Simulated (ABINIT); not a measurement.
**CaF2 (Fluorite): G0W0 in ABINIT against the screening cutoff in the self-energy**

Wanted: the cheapest screening cutoff in the self-energy that holds the gap of CaF2 (Fluorite).

Main program and level: ABINIT 10.8.3; LDA and many-body steps on it, plane waves.

## 1. The starting structure

It takes space group Fm-3m (No. 225, cubic). The conventional cell has a = 5.462 Å, b = 5.462 Å, c = 5.462 Å, α = 90.00°, β = 90.00°, γ = 90.00°. Ca has 8 F at 2.37 Å nearest. F has 4 Ca at 2.37 Å nearest. Farther neighbours and most contacts between anions are not listed.

The cell and positions come from the Crystallography Open Database and are kept as given unless a step says otherwise.

## 2. Screening, 4×4×4 mesh, 78 bands, screening to 176.9 eV

This step: ABINIT 10.8.3; RPA screening on LDA, plane waves, norm-conserving pseudopotentials.

The RPA dielectric matrix is built and inverted for each q.

The input, run.abi:

```
acell 3*1.0 Angstrom
rprim 
  0.000000000000 2.731000000000 2.731000000000
  2.731000000000 0.000000000000 2.731000000000
  2.731000000000 2.731000000000 -0.000000000000
ntypat 2
znucl 20 9
natom 3
typat 1 2 2
xred 
  0.000000000000 0.000000000000 0.000000000000
  0.250000000000 0.250000000000 0.250000000000
  0.750000000000 0.750000000000 0.750000000000
pp_dirpath "pseudos"
pseudos "Ca.upf, F.upf"
ecut 36
ngkpt 4 4 4
nshiftk 1
shiftk 0 0 0
kptopt 1
chksymbreak 0
istwfk *1
occopt 1
irdwfk 1
optdriver 3
nband 78
ecuteps 6.5
inclvkb 2
awtr 1
symchi 1
indata_prefix "in"
outdata_prefix "out"
tmpdata_prefix "tmp"
```

The run is started by

```bash
OMP_NUM_THREADS=1 mpirun -n 4 abinit run.abi > log
```

What it wrote:

```text
.Version 10.8.3 of ABINIT. v10.8.2 released Aug 2026.

 Symmetries : space group Fm -3 m (#225); Bravais cF (face-center cubic)
[... echo of the input left out ...]
== DATASET  1 ==================================================================
-   mpi_nproc: 4, omp_nthreads: 1 (-1 if OMP is not activated)

--- !DatasetInfo
iteration_state: {dtset: 1, }
dimensions: {natom: 3, nkpt: 8, mband: 78, nsppol: 1, nspinor: 1, nspden: 1, mpw: 2874, }
cutoff_energies: {ecut:  36.0, pawecutdg:  -1.0, }
electrons: {nelect:   2.40000000E+01, charge:   0.00000000E+00, occopt:   1.00000000E+00, tsmear:   1.00000000E-02, }

 SCREENING: Calculation of the susceptibility and dielectric matrices

 Based on a program developped by R.W. Godby, V. Olevano, G. Onida, and L. Reining.
 Incorporated in ABINIT by V. Olevano, G.-M. Rignanese, and M. Torrent.
.Using double precision arithmetic ; gwpc =  8

[... cell and pseudopotentials left out ...]
--------------------------------------------------------------------------------

 ==== K-mesh for the wavefunctions ====
 Number of points in the irreducible wedge :     8
[... list of points left out ...]
 Together with 48 symmetry operations and time-reversal symmetry
 yields    64 points in the full Brillouin Zone.

 ==== Q-mesh for the screening function ====
 Number of points in the irreducible wedge :     8
[... list of points left out ...]
 Together with 48 symmetry operations and time-reversal symmetry
 yields    64 points in the full Brillouin Zone.

 setmesh: FFT mesh size selected  =    27x   27x   27
          total number of points  =        19683

 vcoul_init : cutoff-mode = AUXILIARY_FUNCTION
 q-points for optical limit:   1
     1)      0.000010    0.000020    0.000030

- screening: taking advantage of time-reversal symmetry
- Maximum band index for partially occupied states nbvw = 12
- Remaining bands to be divided among processors   nbcw = 66
- Number of bands treated by each node ~16

 Number of electrons calculated from density =   24.0000; Expected =   24.0000
 average of density, n =  0.087301
 r_s =    1.3984
 omega_plasma =   28.5013 [eV]

 calculating chi0 at frequencies [eV] :
  1    0.000000E+00    0.000000E+00
  2    0.000000E+00    2.850135E+01

--------------------------------------------------------------------------------
  q-point number  1        q = ( 0.000000, 0.000000, 0.000000) [r.l.u.]
--------------------------------------------------------------------------------
[... chi0 elements left out ...]
 For q-point:  0.000010 0.000020 0.000030
  dielectric constant =   2.2403
  dielectric constant without local fields =   2.4226

  Average fulfillment of the sum rule on Im[epsilon] for q-point    1 :     53.59  [%]
[... wings left out ...]
  q-point number  2        q = ( 0.250000, 0.000000, 0.000000) [r.l.u.]
--------------------------------------------------------------------------------
[... chi0 elements left out ...]
  Average fulfillment of the sum rule on Im[epsilon] for q-point    2 :     66.02  [%]

 [... 6 further q-points ...]
```

Elapsed: 20 s, on 4 MPI ranks of Arm Neoverse V1, shared host; peak memory 0.65 GiB; 79 s of CPU time.

Numbers from this step:

| Item | Value |
| --- | --- |
| ε∞ with local fields, on this mesh, along the program's q direction | 2.240 |
| the same without local fields | 2.423 |
| plasma frequency | 28.50 eV |
| plane waves in the screening matrix | 229 |

Local fields lower ε∞ by 8 %. On a Γ-centred mesh this coarse the value itself is usually too large, while a short band sum pulls it down.

## 3. 0.7 Ha

This step: G0W0 on LDA, plane waves, norm-conserving pseudopotentials.

run.abi, as its differences from that of step 2:

```diff
@@ -24,8 +24,17 @@
 irdwfk 1
-optdriver 3
+optdriver 4
 nband 78
-ecuteps 6.5
-inclvkb 2
-awtr 1
-symchi 1
+gwcalctyp 0
+ecutsigx 36
+symsigma 1
+nkptgw 2
+kptgw 
+  0.5000000000 0.5000000000 0.0000000000
+  0.0000000000 0.0000000000 0.0000000000
+bdgw 
+  10 14
+  10 15
+ecuteps 0.7
+irdscr 1
+ppmodel 1
 indata_prefix "in"
```

What it wrote:

```text
.Version 10.8.3 of ABINIT. v10.8.2 released Aug 2026.

 Symmetries : space group Fm -3 m (#225); Bravais cF (face-center cubic)
[... echo of the input left out ...]
== DATASET  1 ==================================================================
-   mpi_nproc: 4, omp_nthreads: 1 (-1 if OMP is not activated)

--- !DatasetInfo
iteration_state: {dtset: 1, }
dimensions: {natom: 3, nkpt: 8, mband: 78, nsppol: 1, nspinor: 1, nspden: 1, mpw: 2874, }
cutoff_energies: {ecut:  36.0, pawecutdg:  -1.0, }
electrons: {nelect:   2.40000000E+01, charge:   0.00000000E+00, occopt:   1.00000000E+00, tsmear:   1.00000000E-02, }

 SIGMA: Calculation of the GW corrections

 Based on a program developped by R.W. Godby, V. Olevano, G. Onida, and L. Reining.
 Incorporated in ABINIT by V. Olevano, G.-M. Rignanese, and M. Torrent.
.Using double precision arithmetic ; gwpc =  8

[... cell and pseudopotentials left out ...]
--------------------------------------------------------------------------------

 ==== K-mesh for the wavefunctions ====
 Number of points in the irreducible wedge :     8
[... list of points left out ...]
 Together with 48 symmetry operations and time-reversal symmetry
 yields    64 points in the full Brillouin Zone.

 ==== Q-mesh for screening function ====
 Number of points in the irreducible wedge :     8
[... list of points left out ...]
 Together with 48 symmetry operations and time-reversal symmetry
 yields    64 points in the full Brillouin Zone.

 vcoul_init : cutoff-mode = AUXILIARY_FUNCTION
 q-points for optical limit:   1
     1)      0.000010    0.000020    0.000030
 setmesh: FFT mesh size selected  =    40x   40x   40
          total number of points  =        64000

 Number of electrons calculated from density =   24.0000; Expected =   24.0000
 average of density, n =  0.087301
 r_s =    1.3984
 omega_plasma =   28.5013 [eV]

 === KS Band Gaps ===
  >>>> For spin  1
   Minimum direct gap =   7.2058 [eV], located at k-point      :   0.0000  0.0000  0.0000
   Fundamental gap    =   6.9483 [eV], Top of valence bands at :   0.5000  0.5000  0.0000
                                       Bottom of conduction at :   0.0000  0.0000  0.0000
 SIGMA fundamental parameters:
 PLASMON POLE MODEL  1
 number of plane-waves for SigmaX                 2741
 number of plane-waves for SigmaC and W              9
 number of plane-waves for wavefunctions          2741
 number of bands                                    78
 number of independent spin polarizations            1
 number of spinorial components                      1
 number of k-points in IBZ                           8
 number of q-points in IBZ                           8
 number of symmetry operations                      48
 number of k-points in BZ                           64
 number of q-points in BZ                           64
 number of frequencies for dSigma/dE                 9
 frequency step for dSigma/dE [eV]                0.25
 number of omega for Sigma on real axis              0
 max omega for Sigma on real axis  [eV]           0.00
 zcut for avoiding poles [eV]                     0.10

 EPSILON^-1 parameters (SCR file):
 dimension of the eps^-1 matrix on file            229
 dimension of the eps^-1 matrix used                 9
 number of plane-waves for wavefunctions          2741
 number of bands                                    78
 number of q-points in IBZ                           8
 number of frequencies                               2
 number of real frequencies                          1
 number of imag frequencies                          1

 matrix elements of self-energy operator (all in [eV])

 Perturbative Calculation

--- !SelfEnergy_ee
iteration_state: {dtset: 1, }
kpoint     : [   0.500,    0.500,    0.000, ]
spin       : 1
KS_gap     :    7.900
QP_gap     :   14.908
Delta_QP_KS:    7.008
data: !SigmaeeData |
     Band     E0 <VxcDFT>   SigX SigC(E0)      Z dSigC/dE  Sig(E)    E-E0       E
       10   0.379 -22.250 -29.925   3.092   0.885  -0.130 -26.306  -4.057  -3.678
       11   0.379 -22.250 -29.925   3.092   0.885  -0.130 -26.306  -4.057  -3.678
       12   0.748 -22.832 -30.578   3.069   0.887  -0.128 -26.979  -4.147  -3.399
       13   8.648 -13.450  -7.309  -2.960   0.899  -0.112 -10.589   2.861  11.509
       14  10.204 -15.967  -8.353  -3.044   0.899  -0.112 -11.858   4.109  14.313

--- !SelfEnergy_ee
iteration_state: {dtset: 1, }
kpoint     : [   0.000,    0.000,    0.000, ]
spin       : 1
KS_gap     :    7.206
QP_gap     :   13.074
Delta_QP_KS:    5.868
data: !SigmaeeData |
     Band     E0 <VxcDFT>   SigX SigC(E0)      Z dSigC/dE  Sig(E)    E-E0       E
       10   0.490 -22.410 -30.152   3.099   0.886  -0.129 -26.523  -4.112  -3.622
       11   0.490 -22.410 -30.152   3.099   0.886  -0.129 -26.523  -4.112  -3.622
       12   0.490 -22.410 -30.152   3.099   0.886  -0.129 -26.523  -4.112  -3.622
       13   7.696 -10.137  -5.238  -2.955   0.903  -0.107  -8.382   1.755   9.452
       14   9.815 -14.791  -7.132  -3.095   0.898  -0.113 -10.692   4.099  13.914
       15   9.815 -14.791  -7.132  -3.095   0.898  -0.113 -10.692   4.099  13.914

== END DATASET(S) ==============================================================
================================================================================

 -outvars: echo values of variables after computation  --------
           etotal      0.0000000000E+00
            nband          78
             nkpt           8
          spgroup         225
 [... the other variables as echoed above ...]

 Calculation completed.
```

It took 3.2 s on 4 MPI ranks; peak memory 0.55 GiB; 12 s of CPU time.

Numbers from this step:

* G0W0 gap on the points computed: 12.85 eV
* starting gap on the mesh: 6.948 eV
* k of the valence top: 0.5, 0.5, 0
* k of the conduction bottom: 0, 0, 0
* Z at the valence top: 0.887
* Z at the conduction bottom: 0.903
* least direct G0W0 gap on the computed points: 13.07 eV

## 4. 1.3 Ha

run.abi, as its differences from that of step 3:

```diff
@@ -36,3 +36,3 @@
   10 15
-ecuteps 0.7
+ecuteps 1.3
 irdscr 1
```

What it wrote:

```text
.Version 10.8.3 of ABINIT. v10.8.2 released Aug 2026.

 Symmetries : space group Fm -3 m (#225); Bravais cF (face-center cubic)
[... echo of the input left out ...]
== DATASET  1 ==================================================================
-   mpi_nproc: 4, omp_nthreads: 1 (-1 if OMP is not activated)

--- !DatasetInfo
iteration_state: {dtset: 1, }
dimensions: {natom: 3, nkpt: 8, mband: 78, nsppol: 1, nspinor: 1, nspden: 1, mpw: 2874, }
cutoff_energies: {ecut:  36.0, pawecutdg:  -1.0, }
electrons: {nelect:   2.40000000E+01, charge:   0.00000000E+00, occopt:   1.00000000E+00, tsmear:   1.00000000E-02, }

 SIGMA: Calculation of the GW corrections

 Based on a program developped by R.W. Godby, V. Olevano, G. Onida, and L. Reining.
 Incorporated in ABINIT by V. Olevano, G.-M. Rignanese, and M. Torrent.
.Using double precision arithmetic ; gwpc =  8

[... cell and pseudopotentials left out ...]
--------------------------------------------------------------------------------

 ==== K-mesh for the wavefunctions ====
 Number of points in the irreducible wedge :     8
[... list of points left out ...]
 Together with 48 symmetry operations and time-reversal symmetry
 yields    64 points in the full Brillouin Zone.

 ==== Q-mesh for screening function ====
 Number of points in the irreducible wedge :     8
[... list of points left out ...]
 Together with 48 symmetry operations and time-reversal symmetry
 yields    64 points in the full Brillouin Zone.

 vcoul_init : cutoff-mode = AUXILIARY_FUNCTION
 q-points for optical limit:   1
     1)      0.000010    0.000020    0.000030
 setmesh: FFT mesh size selected  =    40x   40x   40
          total number of points  =        64000

 Number of electrons calculated from density =   24.0000; Expected =   24.0000
[...]
number of omega for Sigma on real axis              0
 max omega for Sigma on real axis  [eV]           0.00
 zcut for avoiding poles [eV]                     0.10

 EPSILON^-1 parameters (SCR file):
 dimension of the eps^-1 matrix on file            229
 dimension of the eps^-1 matrix used                15
 number of plane-waves for wavefunctions          2741
 number of bands                                    78
 number of q-points in IBZ                           8
 number of frequencies                               2
 number of real frequencies                          1
 number of imag frequencies                          1

 matrix elements of self-energy operator (all in [eV])

 Perturbative Calculation

--- !SelfEnergy_ee
iteration_state: {dtset: 1, }
kpoint     : [   0.500,    0.500,    0.000, ]
spin       : 1
KS_gap     :    7.900
QP_gap     :   14.130
Delta_QP_KS:    6.231
data: !SigmaeeData |
     Band     E0 <VxcDFT>   SigX SigC(E0)      Z dSigC/dE  Sig(E)    E-E0       E
       10   0.379 -22.250 -29.925   3.487   0.871  -0.149 -25.896  -3.647  -3.268
       11   0.379 -22.250 -29.925   3.487   0.871  -0.149 -25.896  -3.647  -3.268
       12   0.748 -22.832 -30.578   3.510   0.872  -0.147 -26.527  -3.694  -2.947
[...]
--- !SelfEnergy_ee
iteration_state: {dtset: 1, }
kpoint     : [   0.000,    0.000,    0.000, ]
spin       : 1
KS_gap     :    7.206
QP_gap     :   12.370
Delta_QP_KS:    5.164
data: !SigmaeeData |
     Band     E0 <VxcDFT>   SigX SigC(E0)      Z dSigC/dE  Sig(E)    E-E0       E
[...]
14   9.815 -14.791  -7.132  -3.629   0.884  -0.131 -11.227   3.564  13.378
       15   9.815 -14.791  -7.132  -3.629   0.884  -0.131 -11.227   3.564  13.378

== END DATASET(S) ==============================================================
================================================================================

 -outvars: echo values of variables after computation  --------
           etotal      0.0000000000E+00
            nband          78
             nkpt           8
          spgroup         225
 [... the other variables as echoed above ...]

 Calculation completed.
```

Run time: 3.1 s. Hardware: 4 MPI ranks; peak memory 0.55 GiB.

This step gave:

| Quantity | Value |
| --- | --- |
| G0W0 gap on the points computed | 12.11 eV |
| starting gap on the mesh | 6.948 eV |
| k of the valence top | 0.5, 0.5, 0 |
| k of the conduction bottom | 0, 0, 0 |
| Z at the valence top | 0.872 |
| Z at the conduction bottom | 0.896 |
| least direct G0W0 gap on the computed points | 12.37 eV |

## 5. 2.3 Ha

The self-energy is evaluated for the states that the input lists, and the levels follow from it, in one-shot runs by the linearised quasiparticle equation.

run.abi, as its differences from that of step 4:

```diff
@@ -36,3 +36,3 @@
   10 15
-ecuteps 1.3
+ecuteps 2.3
 irdscr 1
```

What it wrote:

```text
.Version 10.8.3 of ABINIT. v10.8.2 released Aug 2026.

 Symmetries : space group Fm -3 m (#225); Bravais cF (face-center cubic)
[... echo of the input left out ...]
== DATASET  1 ==================================================================
-   mpi_nproc: 4, omp_nthreads: 1 (-1 if OMP is not activated)

--- !DatasetInfo
iteration_state: {dtset: 1, }
dimensions: {natom: 3, nkpt: 8, mband: 78, nsppol: 1, nspinor: 1, nspden: 1, mpw: 2874, }
cutoff_energies: {ecut:  36.0, pawecutdg:  -1.0, }
[...]
Band     E0 <VxcDFT>   SigX SigC(E0)      Z dSigC/dE  Sig(E)    E-E0       E
[...]
14   9.815 -14.791  -7.132  -3.794   0.877  -0.140 -11.401   3.390  13.205
       15   9.815 -14.791  -7.132  -3.794   0.877  -0.140 -11.401   3.390  13.205

== END DATASET(S) ==============================================================
================================================================================

 -outvars: echo values of variables after computation  --------
           etotal      0.0000000000E+00
            nband          78
             nkpt           8
          spgroup         225
 [... the other variables as echoed above ...]

 Calculation completed.
```

The job ended after 3.4 s (4 MPI ranks; peak memory 0.56 GiB; 13 s of CPU time).

Numbers from this step:

```
G0W0 gap on the points computed              : 10.94 eV
starting gap on the mesh                     : 6.948 eV
k of the valence top                         : 0.5, 0.5, 0
k of the conduction bottom                   : 0, 0, 0
least direct G0W0 gap on the computed points : 11.22 eV
```

The gap on the mesh goes from 6.95 eV to 10.94 eV, a correction of +3.99 eV.

(Continued in part 2 of 2.)

[Paths, hosts, dates, memory and timing lines, banners, echoed tables and standing remarks are left out of the program output.]

[Logs are printed without paths, hosts, clocks, repeated set-up lines and the standing remarks that a program may print on its own settings, such as how far it seeks lower states.]

[Runs of the session that timed out or met a known fault of the program may be left out.]

[Hosts, paths, dates, database ids (printed as entryN), source tags and the programs' standing remarks are cut or masked in the printed files.]

[G0W0 gaps are taken among the corrected bands and points alone; a level outside them can change the order at an edge.]

[Where the unnamed code stands beside ABINIT at settings called matched, ABINIT's density can come from a denser mesh and the files from another edition; pairs whose starting gaps differed by over 0.03 eV were left out, so agreement reads better than it is.]
